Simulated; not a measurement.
Records of electronic-structure calculations.

```cif
data_li3ga14
_symmetry_space_group_name_H-M 'R3m:H'
_symmetry_Int_Tables_number 160
_cell_length_a 8.3136
_cell_length_b 8.3136
_cell_length_c 16.7316
_cell_angle_alpha 90.000
_cell_angle_beta 90.000
_cell_angle_gamma 120.000
_cell_volume 1001.49
loop_
_atom_site_label
_atom_site_type_symbol
_atom_site_symmetry_multiplicity
_atom_site_Wyckoff_symbol
_atom_site_fract_x
_atom_site_fract_y
_atom_site_fract_z
_atom_site_occupancy
Li1 Li 9 b 0.60345 0.80173 0.92146 1
Ga1 Ga 9 b 0.12022 0.56011 0.05623 1
Ga2 Ga 9 b 0.54269 0.77134 0.28814 1
Ga3 Ga 3 a 0.33333 0.66667 0.74739 1
Ga4 Ga 3 a 0.33333 0.66667 0.59456 1
Ga5 Ga 9 b 0.98761 0.49380 0.20006 1
Ga6 Ga 9 b 0.68052 0.84026 0.13990 1
_calc_subject 'Li3Ga14 (R3m): relaxation for a chemical potential'
_calc_method 'plane-wave PAW DFT, PBEsol; relaxation of a reference phase for chemical potentials; PAW set soft_1'
_calc_program 'unnamed code'
_calc_settings 'cutoff 420 eV, 6×6×6 k-mesh, smearing width 0.05 eV, PAW set soft 1'
_calc_cost '1 run, 2.9 min in all on 4 threads of Arm Neoverse V2, shared host (the runs of this entry)'
_calc_formation_energy_from_li_bcc_and_ga_alpha_ga_cmce '-0.134 eV/atom'
_calc_volume_per_atom_start_and_end '19.72 and 19.64 Å³'
_calc_cell_vectors_at_the_end_lengths '7.358, 7.358, 7.358 Å'
```

[Logs are printed without paths, hosts, clocks, repeated set-up lines and the standing remarks that a program may print on its own settings, such as how far it seeks lower states.]

[Hosts, paths, dates, database ids (printed as entryN), source tags and the programs' standing remarks are cut or masked in the printed files.]
